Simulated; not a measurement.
# Formation energy and levels of the substitutional impurity Br_Cl in Cd2P3Cl (C2/c)

Aim: at which Fermi levels does Br_Cl in Cd2P3Cl (C2/c) change its charge? The model is a cell of 24 host atoms with 1 Cl taken out and 1 Br put in.

Program: an electronic-structure code. Level of theory: place-levels on PBEsol runs: charge-transition levels and formation energies with image-charge correction and potential alignment at the atomic sites; PAW set soft_1. Results are calculated unless marked as measured.

### 1. Set-up

The cell holds 24 atoms: 8 Cd, 12 P, 3 Cl and 1 Br. Its edges and angles: a = 7.953 Å, b = 8.971 Å, c = 7.508 Å, α = 90.0°, β = 100.9°, γ = 90.0°. It derives from Cd2P3Cl (space group C2/c). Nearest the centre at fractional (0.500, 0.364, 0.250): Br22 at 0.00 Å, Cd2 at 2.67 Å, Cd3 at 2.67 Å, Cd1 at 3.36 Å, Cd4 at 3.36 Å, Cd7 at 3.67 Å, Cd6 at 3.67 Å, P13 at 3.73 Å.

Known beforehand: the electronic dielectric constant, principal values (8.33, 8.46, 9.98), and the static one, principal values (12.22, 13.62, 18.57), computed on the host (DFPT, PBEsol).

The cell's shortest repeat is 7.5 Å.

### 2. The runs of each charge state

A transition level is the Fermi level at which two charge states cost the same, so each charge needs its own total energy, at its own relaxed structure.

Each atom starts 0.03 Å or so off its site in a random direction: a symmetric start keeps its symmetry, and would miss off-centre moves and Jahn–Teller distortions. Forces are taken at the zone centre alone. The cell holds 1 electron more than the neutral one, with a uniform background that keeps it neutral on the whole. The electron count is odd, so at least one spin is unpaired; this run locks the moment at 1 μB.

The sampling was tested on the host first: at the k-points planned (1x1x1 Gamma-centred) its energy lies 0.039 eV an atom from the dense-mesh value, so the final energies take a denser sampling.

One state's input; the others differ in charge, spin, start and seed, and in occupations where the table says so.

The input, qm1_M1.relax/input.yaml:

```yaml
crystal:
  lattice:
    - [7.95332339, 0.0, -0.02037113]
    - [0.0, 8.97108647, 0.0]
    - [-1.39705222, 0.0, 7.37683381]
  atoms:
    - { symbol: Cd, position: [0.2422056, 0.65358823, 0.28983699] }
    - { symbol: Cd, position: [0.7422056, 0.15358823, 0.28983699] }
    - { symbol: Cd, position: [0.2577944, 0.15358823, 0.21016301] }
    - { symbol: Cd, position: [0.7577944, 0.65358823, 0.21016301] }
    - { symbol: Cd, position: [0.2577944, 0.84641177, 0.71016301] }
    - { symbol: Cd, position: [0.7577944, 0.34641177, 0.71016301] }
    - { symbol: Cd, position: [0.2422056, 0.34641177, 0.78983699] }
    - { symbol: Cd, position: [0.7422056, 0.84641177, 0.78983699] }
    - { symbol: P, position: [0.3818583, 0.95407315, 0.03215689] }
    - { symbol: P, position: [0.8818583, 0.45407315, 0.03215689] }
    - { symbol: P, position: [0.1181417, 0.45407315, 0.46784311] }
    - { symbol: P, position: [0.6181417, 0.95407315, 0.46784311] }
    - { symbol: P, position: [0.1181417, 0.54592685, 0.96784311] }
    - { symbol: P, position: [0.6181417, 0.04592685, 0.96784311] }
    - { symbol: P, position: [0.3818583, 0.04592685, 0.53215689] }
    - { symbol: P, position: [0.8818583, 0.54592685, 0.53215689] }
    - { symbol: P, position: [0.0, 0.30239195, 0.25] }
    - { symbol: P, position: [0.5, 0.80239195, 0.25] }
    - { symbol: P, position: [0.0, 0.69760805, 0.75] }
    - { symbol: P, position: [0.5, 0.19760805, 0.75] }
    - { symbol: Cl, position: [0.0, 0.86396487, 0.25] }
    - { symbol: Cl, position: [0.5, 0.36396487, 0.25] }
    - { symbol: Cl, position: [0.0, 0.13603513, 0.75] }
    - { symbol: Cl, position: [0.5, 0.63603513, 0.75] }
  supercell: [1, 1, 1]
  defects: [{ substitution: { at: 21, symbol: Br } }]
total_charge: -1
basis:
  ecutwfc: 420
  xc_grid: 2
hamiltonian:
  xc: pbesol
  pseudopotentials: { kind: paw, paw: { folder: soft_1 }, xc_functional: pbe }
kpoints:
  mp_grid: { grid: [1, 1, 1] }
magnetization:
  spin_polarized: true
  initial_magnetization: 1
  spin_locking: { lock_magnetization: hard }
scf:
  occupations: { method: fixed }
  max_iter: 60
output:
  forces: true
  charged_corrections:
    epsilon: [[8.35, 0.0, -0.17], [0.0, 8.46, 0.0], [-0.17, 0.0, 9.96]]
    static_epsilon: [[13.72, 0.0, 0.71], [0.0, 12.22, 0.0], [0.71, 0.0, 18.47]]
relax:
  f_tol: 0.02
  max_steps: 80
  random_displacement: { amplitude: 0.03, seed: 6463 }
checkpoint:
  write: "../qm1_M1.relax.run"
  compress: false
  write_wavefunctions: true
  write_every: 100000
```

Started as:

```console
dft run input.yaml --threads 8 --pin off --max-ram 15073MiB --backend cpu --events-out ev --progress --plain --runs-dir out
```

The relaxed structure is kept and the sampling changed to a 2×2×2 shifted mesh.

The run of this state that the levels use, under PBEsol:

The input, qm1_M1.point/input.yaml:

```yaml
crystal:
  checkpoint: "../qm1_M1.relax.run"
  host: checkpoint
total_charge: -1
basis:
  ecutwfc: 420
  xc_grid: 2
hamiltonian:
  xc: pbesol
  pseudopotentials: { kind: paw, paw: { folder: soft_1 }, xc_functional: pbe }
kpoints:
  mp_grid: { grid: [2, 2, 2], shift: [0.5, 0.5, 0.5] }
magnetization:
  spin_polarized: true
  initial_magnetization: 1
  spin_locking: { lock_magnetization: hard }
scf:
  occupations: { method: fermi_dirac, width: 0.01 }
  max_iter: 60
output:
  forces: true
  eigenvalues: true
  charged_corrections:
    epsilon: [[8.35, 0.0, -0.17], [0.0, 8.46, 0.0], [-0.17, 0.0, 9.96]]
    static_epsilon: [[13.72, 0.0, 0.71], [0.0, 12.22, 0.0], [0.71, 0.0, 18.47]]
    defect_position: [0.5, 0.363965, 0.25]
  eigenstates: { localisation: true }
  populations: true
  efg: {}
  band_densities: [{ bands: [v1, v1] }, { bands: [c1, c1] }]
  write_density: true
  write_potential: true
  volumetric_format: npy
checkpoint:
  read: "../qm1_M1.relax.run"
  write: "../qm1_M1.point.run"
  compress: false
  write_wavefunctions: false
  write_every: 100000
```

Relaxations under PBEsol at the zone centre alone; times on 8 threads of Arm Neoverse V2, shared host:

| charge | moment (μB) | occupations | outcome | steps | largest displacement against the far atoms (Å) | time |
| --- | --- | --- | --- | --- | --- | --- |
| −1 | 1 | fixed | converged | 13 | 0.59 | 27 s |
| 0 | 0 | fixed | converged | 6 | 0.19 | 7.9 s |
| +1 | 1 | fixed | converged | 17 | 0.82 | 33 s |

Single points under PBEsol at a 2×2×2 shifted mesh; times on 8 threads of Arm Neoverse V2, shared host:

```csv
charge,moment (μB),occupations,outcome,time
−1,1,fermi-dirac,converged,25 s
0,0,fermi-dirac,converged,10 s
+1,1,fermi-dirac,converged,22 s
```

Distances (Å) from Br22 to the nearest atoms after relaxation with PBEsol:

```csv
charge,moment (μB),1.,2.,3.,4.,5.,6.
−1,1,Cd 2.85,Cd 2.96,Cd 3.14,Cd 3.23,P 3.41,Cd 3.44
0,0,Cd 2.88,Cd 2.88,Cd 3.21,Cd 3.21,Cd 3.66,Cd 3.67
+1,1,Cd 2.82,Cd 3.03,Cd 3.10,P 3.21,Cd 3.31,P 3.39
```

### 3. Placing the levels, PBEsol, a 2×2×2 shifted mesh

A charged cell interacts with its images and the background, and its potential has another zero than the host's. place-levels removes the first by a point-charge model, screened by the static dielectric constant since the ions have relaxed around the charge, and the second by comparing potentials at atoms far from the defect.

The host is a run of the defect-free crystal in the same cutoffs, grids and k-points, so that basis and sampling errors cancel in part in the differences. Its band edges come from a run of the primitive cell that searches the zone for them. Chemical potentials are energies per atom of Cl (Cl2 molecule) and Br (solid Br2 (Cmce)), run with the same functional and cutoff.

The input, levels.point.yaml:

```yaml
host:
  run: host.point.run
  levels_from: { run: edges.point.run }
states: [qm1_M1.point.run, q0.point.run, qp1_M1.point.run]
geometry_from:
  qm1_M1.point.run: qm1_M1.relax.run
  q0.point.run: q0.relax.run
  qp1_M1.point.run: qp1_M1.relax.run
  host.point.run: host.relax.run
chemical_potentials:
  Cl:
    energy: -1060.712045
    dataset: "<sha256 of the dataset>"
  Br:
    energy: -2736.484622
    dataset: "<sha256 of the dataset>"
epsilon:
  - [8.35, 0.0, -0.17]
  - [0.0, 8.46, 0.0]
  - [-0.17, 0.0, 9.96]
static_epsilon:
  - [13.72, 0.0, 0.71]
  - [0.0, 12.22, 0.0]
  - [0.71, 0.0, 18.47]
vertical:
  - { from: qm1_M1.point.run, to: qm1_M1.point_neutral.run }
  - { from: qp1_M1.point.run, to: qp1_M1.point_neutral.run }
```

Started as:

```console
dft place-levels levels.point.yaml -- --threads 8 --pin off --max-ram 15073MiB
```

Numbers of over 12 decimals in the logs are rounded to 6 here.

Output:

```text
[... repeated set-up lines and file paths are left out, and long positions are rounded to six places ...]
(+1/0) 1.249 eV beneath the valence edge (-1.349 eV without the band-filling correction), in the valence band
(0/-1) 1.475 eV above the valence edge (+2.084 eV without the band-filling correction), in the conduction band
formation energy of charge +1: +1.654 eV with the Fermi level at the valence edge
formation energy of charge 0: +0.406 eV with the Fermi level at the valence edge
formation energy of charge -1: +1.881 eV with the Fermi level at the valence edge
vertical -1 to 0: no energy, since no alignment is typed
  the change from vertical[0].from (qm1_M1.point.run) to vertical[0].to (qm1_M1.point_neutral.run): by its potential at epsilon [[8.35, 0, -0.17], [0, 8.46, 0], [-0.17, 0, 9.96]] it stands at 0.224 0.778 0.532, with an rms radius of about 5.4 Å (2.9 3.4 3.1 Å [...]
vertical +1 to 0: no energy, since no alignment is typed
  the change from vertical[1].from (qp1_M1.point.run) to vertical[1].to (qp1_M1.point_neutral.run): by its potential at epsilon [[8.35, 0, -0.17], [0, 8.46, 0], [-0.17, 0, 9.96]] it stands at 0.146 0.490 0.430, with an rms radius of about 5.7 Å (3.4 3.4 3.1 Å [...]
  edges by pbesol of host.levels_from (edges.point.run), its mesh sampled to repeats of 29.97 Å (the valence edge +0.179 eV and the conduction edge -0.702 eV from those of the host's own run), gap 1.054 eV; the host is sampled to repeats of 19.71 Å
  the defect's cells are sampled to repeats of 19.71 Å, like sampling
  charge +1: -80287.0151 eV with its correction of +0.210 eV, at epsilon [[13.72, 0, 0.71], [0, 12.22, 0], [0.71, 0, 18.47]], aligned at sites: +0.0426 eV, mean over 15 atomic sites at or beyond 3.75 Å from the host's site at [0.5000, 0.3728, 0.2500] by the [...]
  charge 0: +0.000 eV for its dipole among its images, +0.000 omitted
  charge -1: -80270.7529 eV with its correction of -0.059 eV, at epsilon [[13.72, 0, 0.71], [0, 12.22, 0], [0.71, 0, 18.47]], aligned at sites: +0.2267 eV, mean over 15 atomic sites at or beyond 3.75 Å from the host's site at [0.5000, 0.3728, 0.2500] by the [...]
  states[0] (qm1_M1.point.run): levels filled in part (TS 0.004 eV): its energy is of no whole electron's
  of states[2] (qp1_M1.point.run): it parts from the run at its places by a charge that spreads by about 3.4 Å along one vector (1.4 Å or more is wide), by its potential at epsilon [[8.35, 0, -0.17], [0, 8.46, 0], [-0.17, 0, 9.96]], taken for that of held [...]
  of states[0] (qm1_M1.point.run): it parts from the run at its places by a charge that spreads by about 3.1 Å along one vector (1.3 Å or more is wide), by its potential at epsilon [[8.35, 0, -0.17], [0, 8.46, 0], [-0.17, 0, 9.96]], taken for that of held [...]
  vertical[0].from (qm1_M1.point.run): levels filled in part (TS 0.004 eV): its energy is of no whole electron's
  of vertical[0].from (qm1_M1.point.run): its moments are held at its close (magnetization.spin_locking), by a field of 0.025 eV a Bohr magneton, and its energy and levels are of the state that this holds: a run that lets them go can end lower; [...]
  of vertical[1].from (qp1_M1.point.run): its moments are held at its close (magnetization.spin_locking), by a field of 0.037 eV a Bohr magneton, and its energy and levels are of the state that this holds: a run that lets them go can end lower; [...]
```

Run time: 0.32 s. Hardware: 8 threads of Arm Neoverse V2, shared host.

Under PBEsol the gap is 1.05 eV, (+1/0) -1.25 (outside the gap) (with band filling), (0/−1) 1.47 (outside the gap) (with band filling) eV.

Levels between the charges placed, in eV above the valence top:

|  | gap (eV) | (+1/0) | (0/−1) |
| --- | --- | --- | --- |
| PBEsol | 1.05 | -1.25 | 1.47 |

Corrections by state:

```
charge  moment (μB)  image terms and alignment (eV)  band filling (eV)                                  ε used  over the lowest of its charge, as the program ranks them, band filling apart (eV)
    +1          1.0                           0.210             -0.101  principal values (12.22, 13.62, 18.57)                                                                              0.000
     0          0.0                           0.000                  -                                       -                                                                              0.000
    −1          1.0                          -0.059             -0.609  principal values (12.22, 13.62, 18.57)                                                                              0.000
```

The charged structures listed were also run neutral, and place-levels reads from each pair, by the potential or the spins, how wide the charge is by which they differ; that can be the carrier of either run.

```
charge  rms radius (Å)  spread where it is widest against the cell (Å)  wide from (Å)  reading
    +1             5.7                                            3.36           1.35     wide
    −1             5.4                                            3.11           1.28     wide
```

The neutral runs of these pairs need not share the spin of the lowest neutral state, and very wide values only mean spread over the cell.

From the program's caveats on the states, each cut to its opening words:

- charge +1 (1 μB): it parts from the run at its places by a charge that spreads by about 3.4 Å along one vector (1.4 Å or more is wide), by its potential at epsilon [[8.35, 0, [...]
- charge +1 (1 μB): a band-filling correction moves a carrier to the host's band edge, which changes its energy by -0.101 eV
- charge +1 (1 μB): the host's ions (past the first shell or, of a walk that freed a part, those that it held) aren't shown at rest: they stand up to 0.783 Å off their sites, 1.74 [...]
- charge +1 (1 μB): its moments are held at its close (magnetization.spin_locking), by a field of 0.037 eV a Bohr magneton, and its energy and levels are of the state that this [...]
- charge −1 (1 μB): it parts from the run at its places by a charge that spreads by about 3.1 Å along one vector (1.3 Å or more is wide), by its potential at epsilon [[8.35, 0, [...]
- charge −1 (1 μB): a band-filling correction moves a carrier to the host's band edge, which changes its energy by -0.609 eV
- charge −1 (1 μB): the host's ions (past the first shell or, of a walk that freed a part, those that it held) aren't shown at rest: they stand up to 0.518 Å off their sites, 0.88 [...]
- charge −1 (1 μB): its moments are held at its close (magnetization.spin_locking), by a field of 0.025 eV a Bohr magneton, and its energy and levels are of the state that this [...]

Formation energies (eV), elemental references (Δμ(Cl) = 0.00 eV, Δμ(Br) = 0.00 eV):

```csv
charge,Fermi level at the valence top,at the conduction bottom
+1,1.65,2.71
0,0.41,0.41
−1,1.88,0.83
```

### 4. Effect of the sampling

The relaxations' own energies give the levels at their sampling, for comparison.

The input, levels.relax_mesh.yaml:

```yaml
host:
  run: host.relax.run
  levels_from: { run: edges.relax.run }
states: [qm1_M1.relax.run, q0.relax.run, qp1_M1.relax.run]
chemical_potentials:
  Cl:
    energy: -1060.712045
    dataset: "<sha256 of the dataset>"
  Br:
    energy: -2736.484622
    dataset: "<sha256 of the dataset>"
```

Started as:

```console
dft place-levels levels.relax_mesh.yaml -- --threads 8 --pin off --max-ram 15073MiB
```

Output:

```text
[...]
formation energy of charge +1: +0.396 eV with the Fermi level at the valence edge
formation energy of charge 0: +0.393 eV with the Fermi level at the valence edge
formation energy of charge -1: +1.497 eV with the Fermi level at the valence edge
  edges by pbesol of host.levels_from (edges.relax.run), its mesh sampled to repeats of 29.97 Å (the valence edge +0.241 eV and the conduction edge -0.256 eV from those of the host's own run), gap 1.054 eV; the host is sampled to repeats of 7.51 Å
[... the lines on each state left out ...]
```

Run time: 0.12 s. Hardware: 8 threads.

Levels between neighbouring charges, in eV above the valence top:

```csv
,gap (eV),(+1/0),(0/−1)
the zone centre alone,1.05,0.00,1.10
a 2×2×2 shifted mesh,1.05,-1.25,1.47
```

Going from the zone centre alone to a 2×2×2 shifted mesh moves formation energies against the elements by up to 1.26 eV; band-filling terms, which differ between samplings, are in these energies.

### 5. Placing the levels, PBEsol, threads 1

The energy is taken again at a 2×2×2 shifted mesh, on the same structure.

qm1_M1.s0/input.yaml, as its differences from qm1_M1.point/input.yaml of step 2:

```diff
@@ -26,12 +26,4 @@
     defect_position: [0.5, 0.363965, 0.25]
-  eigenstates: { localisation: true }
-  populations: true
-  efg: {}
-  band_densities: [{ bands: [v1, v1] }, { bands: [c1, c1] }]
-  write_density: true
-  write_potential: true
-  volumetric_format: npy
 checkpoint:
-  read: "../qm1_M1.relax.run"
-  write: "../qm1_M1.point.run"
+  write: "../qm1_M1.s0.run"
   compress: false
```

Elapsed: 2.4 min, on 1 thread; peak memory 1.2 GiB.

The input, levels.s0.yaml:

```yaml
host:
  run: host.s0.run
  levels_from: { run: edges.s0.run }
states: [qm1_M1.s0.run, q0.s0.run, qp1_M1.s0.run]
geometry_from:
  qm1_M1.s0.run: qm1_M1.relax.run
  q0.s0.run: q0.relax.run
  qp1_M1.s0.run: qp1_M1.relax.run
  host.s0.run: host.relax.run
```

Started as:

```console
dft place-levels levels.s0.yaml -- --threads 1 --pin off --max-ram 15073MiB
```

Output:

```text
[...]
edges by pbesol of host.levels_from (edges.s0.run), its mesh sampled to repeats of 29.97 Å (the valence edge +0.179 eV and the conduction edge -0.702 eV from those of the host's own run), gap 1.054 eV; the host is sampled to repeats of 19.71 Å
[... the lines on each state left out ...]
```

Wall time 0.17 s (1 thread).

Under PBEsol the gap is 1.05 eV, (+1/0) -1.25 (outside the gap) (with band filling), (0/−1) 1.47 (outside the gap) (with band filling) eV.

### 6. Levels against the band edges, PBEsol, threads 2

qm1_M1.s1/input.yaml, as its differences from qm1_M1.s0/input.yaml of step 5:

```diff
@@ -27,3 +27,3 @@
 checkpoint:
-  write: "../qm1_M1.s0.run"
+  write: "../qm1_M1.s1.run"
   compress: false
```

It took 75 s on 2 threads; peak memory 1.3 GiB; 2.5 min of CPU time.

The input, levels.s1.yaml:

```yaml
host:
  run: host.s1.run
  levels_from: { run: edges.s1.run }
states: [qm1_M1.s1.run, q0.s1.run, qp1_M1.s1.run]
geometry_from:
  qm1_M1.s1.run: qm1_M1.relax.run
  q0.s1.run: q0.relax.run
  qp1_M1.s1.run: qp1_M1.relax.run
  host.s1.run: host.relax.run
```

Started as:

```console
dft place-levels levels.s1.yaml -- --threads 2 --pin off --max-ram 15073MiB
```

Output:

```text
[...]
[... the lines on each state left out ...]
```

The job ended after 0.18 s (2 threads).

Under PBEsol the gap is 1.05 eV, (+1/0) -1.25 (outside the gap) (with band filling), (0/−1) 1.47 (outside the gap) (with band filling) eV; the stage before (PBEsol) gave a gap of 1.05 eV and levels within 0.00 eV of these.

### 7. Placing the levels, PBEsol, threads 4

qm1_M1.s2/input.yaml, as its differences from qm1_M1.s1/input.yaml of step 6:

```diff
@@ -27,3 +27,3 @@
 checkpoint:
-  write: "../qm1_M1.s1.run"
+  write: "../qm1_M1.s2.run"
   compress: false
```

The job ended after 38 s (4 threads; peak memory 1.8 GiB).

The input, levels.s2.yaml:

```yaml
host:
  run: host.s2.run
  levels_from: { run: edges.s2.run }
states: [qm1_M1.s2.run, q0.s2.run, qp1_M1.s2.run]
geometry_from:
  qm1_M1.s2.run: qm1_M1.relax.run
  q0.s2.run: q0.relax.run
  qp1_M1.s2.run: qp1_M1.relax.run
  host.s2.run: host.relax.run
```

Started as:

```console
dft place-levels levels.s2.yaml -- --threads 4 --pin off --max-ram 15073MiB
```

Output:

```text
[...]
[... the lines on each state left out ...]
```

The job ended after 0.18 s (4 threads).

Under PBEsol the gap is 1.05 eV, (+1/0) -1.25 (outside the gap) (with band filling), (0/−1) 1.47 (outside the gap) (with band filling) eV; the stage before (PBEsol) gave a gap of 1.05 eV and levels within 0.00 eV of these.

### 8. Placing the levels, PBEsol, threads 8

qm1_M1.s3/input.yaml, as its differences from qm1_M1.s2/input.yaml of step 7:

```diff
@@ -27,3 +27,3 @@
 checkpoint:
-  write: "../qm1_M1.s2.run"
+  write: "../qm1_M1.s3.run"
   compress: false
```

It took 20 s on 8 threads; peak memory 2.9 GiB; 2.4 min of CPU time.

The input, levels.s3.yaml:

```yaml
host:
  run: host.s3.run
  levels_from: { run: edges.s3.run }
states: [qm1_M1.s3.run, q0.s3.run, qp1_M1.s3.run]
geometry_from:
  qm1_M1.s3.run: qm1_M1.relax.run
  q0.s3.run: q0.relax.run
  qp1_M1.s3.run: qp1_M1.relax.run
  host.s3.run: host.relax.run
```

Started as:

```console
dft place-levels levels.s3.yaml -- --threads 8 --pin off --max-ram 15073MiB
```

Output:

```text
[...]
[... the lines on each state left out ...]
```

Run time: 0.18 s. Hardware: 8 threads.

Under PBEsol the gap is 1.05 eV, (+1/0) -1.25 (outside the gap) (with band filling), (0/−1) 1.47 (outside the gap) (with band filling) eV; the stage before (PBEsol) gave a gap of 1.05 eV and levels within 0.00 eV of these.

[end of part 1 of 2]

[Logs are printed without paths, hosts, clocks, repeated set-up lines and the standing remarks that a program may print on its own settings, such as how far it seeks lower states.]

[Hosts, paths, dates, database ids (printed as entryN), source tags and the programs' standing remarks are cut or masked in the printed files.]

[Where a table of states has a column of steps, it counts the stored structures, which are thinned; the runs took as many ionic steps or more.]

[A defect's name tells the site on which it was built; relaxed atoms can leave that site.]

[For some hosts the program warned that the k-mesh of the response run may be too coarse for force constants and the static dielectric constant; such warnings are not shown here.]
